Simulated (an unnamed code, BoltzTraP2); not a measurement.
# InP: deformation potentials from strained cells

What does a small strain do to the gap and valleys of InP?

Main program and level: unnamed code; DFT LDA, scalar-relativistic, plane waves, PAW; PAW set soft_1.

The database entry behind the starting cell differs from later determinations by our own check (0.1 to 0.3 % short, probably kX units), so it need not match the best structure at ambient conditions.

### Step 1. The starting structure

The structure is cubic, space group F-43m (No. 216). Conventional cell: a = 5.861 Å, b = 5.861 Å, c = 5.861 Å, α = 90.00°, β = 90.00°, γ = 90.00°. Nearest to In lie 4 P at 2.54 Å. P has 4 In at 2.54 Å nearest. Farther neighbours are not listed.

Coordinates:

```cif
data_structure
_symmetry_space_group_name_H-M 'P 1'
_symmetry_Int_Tables_number 1
_cell_length_a 4.1444
_cell_length_b 4.1444
_cell_length_c 4.1444
_cell_angle_alpha 60.000
_cell_angle_beta 60.000
_cell_angle_gamma 60.000
_cell_volume 50.33
loop_
_atom_site_label
_atom_site_type_symbol
_atom_site_fract_x
_atom_site_fract_y
_atom_site_fract_z
_atom_site_occupancy
In1 In 0.00000 0.00000 0.00000 1
P2 P 0.75000 0.75000 0.75000 1
```

### Step 2. The cell as tabulated

The cell keeps its given size, so that the results do not carry the functional's error in volume. Symmetry or small forces leave the ions in place.

File input.yaml:

```yaml
crystal:
  lattice:
    - [0.0, 2.9305, 2.9305]
    - [2.9305, 0.0, 2.9305]
    - [2.9305, 2.9305, 0.0]
  atoms:
    - { symbol: In, position: [0.0, 0.0, 0.0] }
    - { symbol: P, position: [0.75, 0.75, 0.75] }
kpoints:
  mp_grid: { grid: [10, 10, 10] }
hamiltonian:
  xc: lda
  pseudopotentials: { kind: paw, paw: { folder: soft_1 }, xc_functional: pbe }
scf:
  occupations: { method: gaussian, width: 0.02 }
output:
  forces: true
  stress: true
  eigenvalues: true
  populations: true
```

Command:

```bash
> dft run input.yaml --threads 4 --pin off --max-ram 9216MiB --backend cpu --events-out ev --progress --plain --runs-dir out
```

Numbers of over 12 decimals in the logs are rounded to 6 here.

The log of the run:

```text
Engine: dft, aarch64-unknown-linux-gnu
Pseudopotentials: kind: paw
Pseudopotential: In, paw, valence charge 13, recommended cutoff 420 eV (normal), soft_1/In.paw
Pseudopotential: P, paw, valence charge 5, recommended cutoff 420 eV (normal), soft_1/P.paw
Functional definition: SPW92
  exchange = slater_x
  correlation = pw_c
Crystal: 2 atoms, lattice volume = 50.333 Å³
[...]
k-point 1: bands = [... 5 lower, -4.6675, 5.5411, 6.6459, 6.6459, 8.1027, 10.7918, 10.9224, 10.9224]
  k-point 2: bands = [... 5 lower, -4.3343, 3.9993, 6.3577, 6.3577, 8.4235, 11.3017, 11.3017, 11.4061]
  k-point 46: bands = [... 5 lower, -2.2867, 1.0311, 3.8258, 3.8497, 10.4357, 10.6875, 12.7695, 13.2067]
--- Löwdin populations: 2 sites ---
  site symbol       q [e]
     0     In     12.7259
     1      P      5.2263
  spilling = 0.002655 (of n_electrons = 18.000000)
[key lines of the parts left out:]
SCF converged after 7 iterations
Free energy (F): -6183.600913 eV
Fermi energy:    7.014119 eV
P = ⅓ Tr σ = -1.2012 GPa (-12.012 kbar)
```

Elapsed: 1.9 s, on 4 threads of Arm Neoverse N1, shared host; peak memory 0.31 GiB.

This step gave:

* free energy: -6183.6009 eV
* pressure: -1.201 GPa
* energy per atom: -3091.8005 eV
* volume per atom: 25.17 Å³/atom
* VBM k: 0, 0, 0
* CBM k: 0, 0, 0
* gap on the ground-state mesh: 0.4800 eV
* direct gap on the ground-state mesh: 0.4800 eV

At this level the gap is 0.48 eV on the k-mesh of the self-consistent run, which can miss the band edges.

### Step 3. Effective masses

The curvature is taken from levels at small steps around each extremum, in 13 directions and at two step lengths.

input.yaml, the sections that differ from step 2:

```yaml
scf:
  occupations: { method: gaussian, width: 0.01 }
  n_extra_bands: 8
output:
  eigenvalues: true
  eigenstates:
    kpoints:
      - [0.0, 0.0, 0.0]
      - [0.0, 0.003731228, 0.003731228]
      - [0.003731228, 0.0, 0.003731228]
      - [0.003731228, 0.003731228, 0.0]
      - [0.002638377, 0.002638377, 0.005276754]
      - [-0.002638377, 0.002638377, 0.0]
      - [0.002638377, 0.005276754, 0.002638377]
      - [-0.002638377, 0.0, 0.002638377]
      [... 151 more points cut here ...]
checkpoint:
  read: start.run
  write: ck
  compress: false
  write_wavefunctions: false
  write_every: 100000
# crystal, kpoints, hamiltonian: as in step 2
```

The log of the run:

```text
[...]
Crystal: 2 atoms, lattice volume = 50.333 Å³
Basis set: ecut = 420 eV, 941 PW (Γ)
Bands: 17, of which v1, the nominal top of the filled ones, is band 9 counted from 1 (8 counted from 0)
Symmetry: 24 space group operations
[...]
k-points: 47 of 1000 (time reversal used)
[...]
--- Band table (eV; the first three rows and the last of 47) ---
  k-point 0: bands = [... 5 lower, -4.7833, 6.7737, 6.7737, 6.7737, 7.2537, 10.7328, 10.7328, 10.7328, ... 4 higher]
  k-point 1: bands = [... 5 lower, -4.6674, 5.5411, 6.6459, 6.6459, 8.1027, 10.7918, 10.9224, 10.9224, ... 4 higher]
  k-point 2: bands = [... 5 lower, -4.3343, 3.9993, 6.3577, 6.3577, 8.4235, 11.3017, 11.3017, 11.4061, ... 4 higher]
  k-point 46: bands = [... 5 lower, -2.2867, 1.0311, 3.8258, 3.8497, 10.4357, 10.6875, 12.7695, 13.2067, ... 4 higher]
[key lines of the parts left out:]
SCF converged after 3 iterations
Free energy (F): -6183.600913 eV
Fermi energy:    7.013787 eV
```

Elapsed: 5.3 s, on 4 threads; peak memory 0.31 GiB; 20 s of CPU time.

Numbers from this step:

| Property | Result |
| --- | --- |
| gap | 0.48 eV |
| least direct gap at the extrema | 0.48 eV |

Principal masses from central differences at 0.008 and 0.03 1/Å; none where several bands meet, where no mass tensor could be fitted or where the gap at the point is too small for a parabola. Band extrema:

| band | point | k1 | k2 | k3 | valleys in the zone | degeneracy | E - E_VBM (eV) | direct gap there (eV) | m1 (m_e) | m2 (m_e) | m3 (m_e) | DOS mass of one valley (m_e) | conductivity mass (m_e) | non-parabolicity (1/eV) |
| --- | --- | --- | --- | --- | --- | --- | --- | --- | --- | --- | --- | --- | --- | --- |
| conduction | Γ | 0 | 0 | 0 | 1 | 1 | 0.48 | 0.48 | 0.0386 | 0.0386 | 0.0386 | 0.0386 | 0.0386 | 2.1 |
| conduction | L | 0 | 0 | -0.5 | 4 | 1 | 1.306 | 2.296 | 0.132 | 0.132 | 2.15 | 0.335 | 0.192 | - |
| valence | Γ | 0 | 0 | 0 | 1 | 3 | 0 | 0.48 | - | - | - | - | - | - |

The refined gap is 0.480 eV, within a few meV of the value on the ground-state mesh. The valence top is threefold here, which spin–orbit coupling would split.

### Step 4. Strained cell: uniform, +0.5 %

Uniform scaling of the cell gives the volume potentials and the stiffness against it.

The cell differs from the one that the last finished run ended in (a 4.144 → 4.165 Å, b 4.144 → 4.165 Å, c 4.144 → 4.165 Å).

input.yaml, the sections that differ from step 3:

```yaml
crystal:
  lattice:
    - [0.0, 2.9451525, 2.9451525]
    - [2.9451525, 0.0, 2.9451525]
    - [2.9451525, 2.9451525, 0.0]
  atoms:
    - { symbol: In, position: [0.0, 0.0, 0.0] }
    - { symbol: P, position: [0.75, 0.75, 0.75] }
kpoints:
  mp_grid: { grid: [8, 8, 8] }
output:
  forces: true
  stress: true
  eigenvalues: true
  eigenstates: { kpoints: [[0.0, 0.0, 0.0], [0.0, 0.0, 0.0]] }
  write_potential: true
  volumetric_format: npy
# hamiltonian, scf: as in step 3
# checkpoint: removed
```

The log of the run:

```text
[...]
Crystal: 2 atoms, lattice volume = 51.092 Å³
Basis set: ecut = 420 eV, 965 PW (Γ)
Bands: 17, of which v1, the nominal top of the filled ones, is band 9 counted from 1 (8 counted from 0)
Symmetry: 24 space group operations
[...]
k-points: 29 of 512 (time reversal used)
[...]
k-point 0: bands = [... 5 lower, -4.8694, 6.5859, 6.5859, 6.5859, 6.9839, 10.5439, 10.5439, 10.5439, ... 4 higher]
  k-point 1: bands = [... 5 lower, -4.6937, 4.9654, 6.3994, 6.3994, 8.0099, 10.6729, 10.8196, 10.8196, ... 4 higher]
  k-point 2: bands = [... 5 lower, -4.2024, 3.0881, 6.0290, 6.0290, 8.1497, 11.2450, 11.2450, 11.7025, ... 4 higher]
  k-point 28: bands = [... 5 lower, -2.4362, 0.9189, 3.6437, 3.6785, 10.7618, 10.7900, 11.9489, 12.6295, ... 4 higher]
[key lines of the parts left out:]
SCF converged after 7 iterations
Free energy (F): -6183.590783 eV
Fermi energy:    6.785017 eV
P = ⅓ Tr σ = -2.1575 GPa (-21.575 kbar)
```

It took 1.9 s on 4 threads; peak memory 0.29 GiB; 6 s of CPU time.

From the run's Fermi level; bands 1 to 9 are filled. Levels at the listed points:

| k1 | k2 | k3 | band 7 (eV) | band 8 (eV) | band 9 (eV) | band 10 (eV) | band 11 (eV) | band 12 (eV) |
| --- | --- | --- | --- | --- | --- | --- | --- | --- |
| 0 | 0 | 0 | -0.1991 | -0.1991 | -0.1991 | 0.1988 | 3.759 | 3.759 |
| 0 | 0 | 0 | -0.1991 | -0.1991 | -0.1991 | 0.1988 | 3.759 | 3.759 |

The pressure is -2.16 GPa.

The run ends at a pressure of -2.16 GPa.

### Step 5. Strained cell: uniform, -0.5 %

The opposite sign, so that central differences cancel the even orders.

The cell differs from the one that the last finished run ended in (a 4.165 → 4.124 Å, b 4.165 → 4.124 Å, c 4.165 → 4.124 Å).

Changes to input.yaml since step 4:

```diff
@@ -2,5 +2,5 @@
   lattice:
-    - [0.0, 2.9451525, 2.9451525]
-    - [2.9451525, 0.0, 2.9451525]
-    - [2.9451525, 2.9451525, 0.0]
+    - [0.0, 2.9158475, 2.9158475]
+    - [2.9158475, 0.0, 2.9158475]
+    - [2.9158475, 2.9158475, 0.0]
   atoms:
```

The log of the run:

```text
[...]
Crystal: 2 atoms, lattice volume = 49.582 Å³
Basis set: ecut = 420 eV, 941 PW (Γ)
Bands: 17, of which v1, the nominal top of the filled ones, is band 9 counted from 1 (8 counted from 0)
Symmetry: 24 space group operations
[...]
k-points: 29 of 512 (time reversal used)
[...]
k-point 0: bands = [... 5 lower, -4.6932, 6.9686, 6.9686, 6.9686, 7.5295, 10.9256, 10.9256, 10.9256, ... 4 higher]
  k-point 1: bands = [... 5 lower, -4.5089, 5.3570, 6.7722, 6.7722, 8.5067, 11.0817, 11.2122, 11.2122, ... 4 higher]
  k-point 2: bands = [... 5 lower, -3.9927, 3.4150, 6.3845, 6.3845, 8.6167, 11.6473, 11.6473, 12.1700, ... 4 higher]
  k-point 28: bands = [... 5 lower, -2.1145, 1.1784, 3.9005, 3.9253, 11.1490, 11.2935, 12.4082, 13.0119, ... 4 higher]
[key lines of the parts left out:]
SCF converged after 7 iterations
Free energy (F): -6183.602097 eV
Fermi energy:    7.249158 eV
P = ⅓ Tr σ = -0.1877 GPa (-1.877 kbar)
```

The job ended after 1.9 s (4 threads; peak memory 0.29 GiB; 6 s of CPU time).

From the run's Fermi level; bands 1 to 9 are filled. Levels at the listed points:

| k1 | k2 | k3 | band 7 (eV) | band 8 (eV) | band 9 (eV) | band 10 (eV) | band 11 (eV) | band 12 (eV) |
| --- | --- | --- | --- | --- | --- | --- | --- | --- |
| 0 | 0 | 0 | -0.2805 | -0.2805 | -0.2805 | 0.2803 | 3.676 | 3.676 |
| 0 | 0 | 0 | -0.2805 | -0.2805 | -0.2805 | 0.2803 | 3.676 | 3.676 |

The pressure is -0.19 GPa.

The run ends at a pressure of -0.19 GPa.

### Step 6. Strained cell: along z, +0.5 %

A stretch along z lowers the symmetry: it can split degenerate edges and shift valleys on the z axis against those on x and y.

The cell differs from the one that the last finished run ended in (a 4.124 → 4.155 Å, b 4.124 → 4.155 Å, c 4.124 → 4.144 Å).

Changes to input.yaml since step 5:

```diff
@@ -2,5 +2,5 @@
   lattice:
-    - [0.0, 2.9158475, 2.9158475]
-    - [2.9158475, 0.0, 2.9158475]
-    - [2.9158475, 2.9158475, 0.0]
+    - [0.0, 2.9305, 2.9451525]
+    - [2.9305, 0.0, 2.9451525]
+    - [2.9305, 2.9305, 0.0]
   atoms:
```

The log of the run:

```text
[...]
Crystal: 2 atoms, lattice volume = 50.585 Å³
Basis set: ecut = 420 eV, 965 PW (Γ)
Bands: 17, of which v1, the nominal top of the filled ones, is band 9 counted from 1 (8 counted from 0)
Symmetry: 8 space group operations
[...]
k-points: 59 of 512 (time reversal used)
[...]
k-point 0: bands = [... 5 lower, -4.8112, 6.6956, 6.7197, 6.7197, 7.1637, 10.6671, 10.6671, 10.6753, ... 4 higher]
  k-point 1: bands = [... 5 lower, -4.6327, 5.0946, 6.5124, 6.5314, 8.1734, 10.8062, 10.9479, 10.9516, ... 4 higher]
  k-point 2: bands = [... 5 lower, -4.1332, 3.1958, 6.1333, 6.1586, 8.3035, 11.3705, 11.3842, 11.8574, ... 4 higher]
  k-point 58: bands = [... 5 lower, -2.4225, 0.8370, 4.3894, 4.3894, 8.3369, 8.8572, 15.6308, 16.0949, ... 4 higher]
[key lines of the parts left out:]
SCF converged after 7 iterations
Free energy (F): -6183.596509 eV
Fermi energy:    6.941768 eV
P = ⅓ Tr σ = -1.5342 GPa (-15.342 kbar)
```

Wall time 3.4 s (4 threads); peak memory 0.33 GiB.

From the run's Fermi level; bands 1 to 9 are filled. Levels at the listed points:

| k1 | k2 | k3 | band 7 (eV) | band 8 (eV) | band 9 (eV) | band 10 (eV) | band 11 (eV) | band 12 (eV) |
| --- | --- | --- | --- | --- | --- | --- | --- | --- |
| 0 | 0 | 0 | -0.2461 | -0.2221 | -0.2221 | 0.2219 | 3.725 | 3.725 |
| 0 | 0 | 0 | -0.2461 | -0.2221 | -0.2221 | 0.2219 | 3.725 | 3.725 |

The run ends at a pressure of -1.53 GPa.

### Step 7. Strained cell: along z, -0.5 %

The same strain reversed: the difference of the two runs gives the linear term.

The cell differs from the one that the last finished run ended in (a 4.155 → 4.134 Å, b 4.155 → 4.134 Å, γ 59.8 → 60.2°).

Changes to input.yaml since step 6:

```diff
@@ -2,4 +2,4 @@
   lattice:
-    - [0.0, 2.9305, 2.9451525]
-    - [2.9305, 0.0, 2.9451525]
+    - [0.0, 2.9305, 2.9158475]
+    - [2.9305, 0.0, 2.9158475]
     - [2.9305, 2.9305, 0.0]
```

The log of the run:

```text
[...]
Crystal: 2 atoms, lattice volume = 50.082 Å³
Basis set: ecut = 420 eV, 941 PW (Γ)
Bands: 17, of which v1, the nominal top of the filled ones, is band 9 counted from 1 (8 counted from 0)
Symmetry: 8 space group operations
[...]
k-points: 59 of 512 (time reversal used)
[...]
k-point 0: bands = [... 5 lower, -4.7525, 6.8313, 6.8313, 6.8552, 7.3456, 10.7918, 10.7998, 10.7998, ... 4 higher]
  k-point 1: bands = [... 5 lower, -4.5711, 5.2251, 6.6367, 6.6557, 8.3390, 10.9424, 11.0802, 11.0811, ... 4 higher]
  k-point 2: bands = [... 5 lower, -4.0633, 3.3048, 6.2517, 6.2771, 8.4591, 11.5051, 11.5178, 12.0132, ... 4 higher]
  k-point 58: bands = [... 5 lower, -2.2954, 0.9627, 4.4452, 4.4452, 8.4118, 8.9241, 15.8842, 16.2841, ... 4 higher]
[key lines of the parts left out:]
SCF converged after 7 iterations
Free energy (F): -6183.600310 eV
Fermi energy:    7.100399 eV
P = ⅓ Tr σ = -0.8781 GPa (-8.781 kbar)
```

Elapsed: 3.3 s, on 4 threads; peak memory 0.33 GiB.

From the run's Fermi level; bands 1 to 9 are filled. Levels at the listed points:

| k1 | k2 | k3 | band 7 (eV) | band 8 (eV) | band 9 (eV) | band 10 (eV) | band 11 (eV) | band 12 (eV) |
| --- | --- | --- | --- | --- | --- | --- | --- | --- |
| 0 | 0 | 0 | -0.2691 | -0.2691 | -0.2452 | 0.2452 | 3.691 | 3.699 |
| 0 | 0 | 0 | -0.2691 | -0.2691 | -0.2452 | 0.2452 | 3.691 | 3.699 |

The run ends at a pressure of -0.88 GPa.

### Step 8. Strained cell: shear along [111], +0.5 %

A shear along [111] gives the trigonal potential and C44. The ions follow it, since the sublattices can shift against each other.

The cell differs from the one that the last finished run ended in (a 4.134 → 4.165 Å, b 4.134 → 4.165 Å, c 4.144 → 4.165 Å, α 59.9 → 59.3°, β 59.9 → 59.3°, γ 60.2 → 59.3°).

input.yaml, the sections that differ from step 7:

```yaml
crystal:
  lattice:
    - [0.029305, 2.9451525, 2.9451525]
    - [2.9451525, 0.029305, 2.9451525]
    - [2.9451525, 2.9451525, 0.029305]
  atoms:
    - { symbol: In, position: [0.0, 0.0, 0.0] }
    - { symbol: P, position: [0.75, 0.75, 0.75] }
relax:
  adjacent_minimum: "off"
  f_tol: 0.002
  max_steps: 30
# kpoints, hamiltonian, scf, output: as in step 7
```

The log of the run:

```text
[...]
k-point 64: bands = [... 5 lower, -3.0824, 0.9003, 5.8457, 5.8457, 8.2089, 11.5482, 11.5482, 13.6870, ... 4 higher]
--- Relaxed structure (3 steps of the walk, 3 accepted, 0 SCFs on fresh bases) ---
  F+E_penalty+E_count = -6183.59668863 eV   max|allowed force component| = 5.311e-4 eV/Å
  atoms:
    - { symbol: In, position: [-0.000809625, -0.000809625, -0.000809625] }
    - { symbol: P, position: [0.750810, 0.750810, 0.750810] }
[key lines of the parts left out:]
SCF converged after 2 iterations
Free energy (F): -6183.596689 eV
Fermi energy:    7.030030 eV
P = ⅓ Tr σ = -1.2071 GPa (-12.071 kbar)
```

It took 7.3 s on 4 threads; peak memory 0.35 GiB.

[end of part 1 of 2]

[Launcher and loader lines and one remark on files are left out of these logs.]

[Logs are printed without paths, hosts, clocks, repeated set-up lines and the standing remarks that a program may print on its own settings, such as how far it seeks lower states.]

[Hosts, paths, dates, database ids (printed as entryN), source tags and the programs' standing remarks are cut or masked in the printed files.]
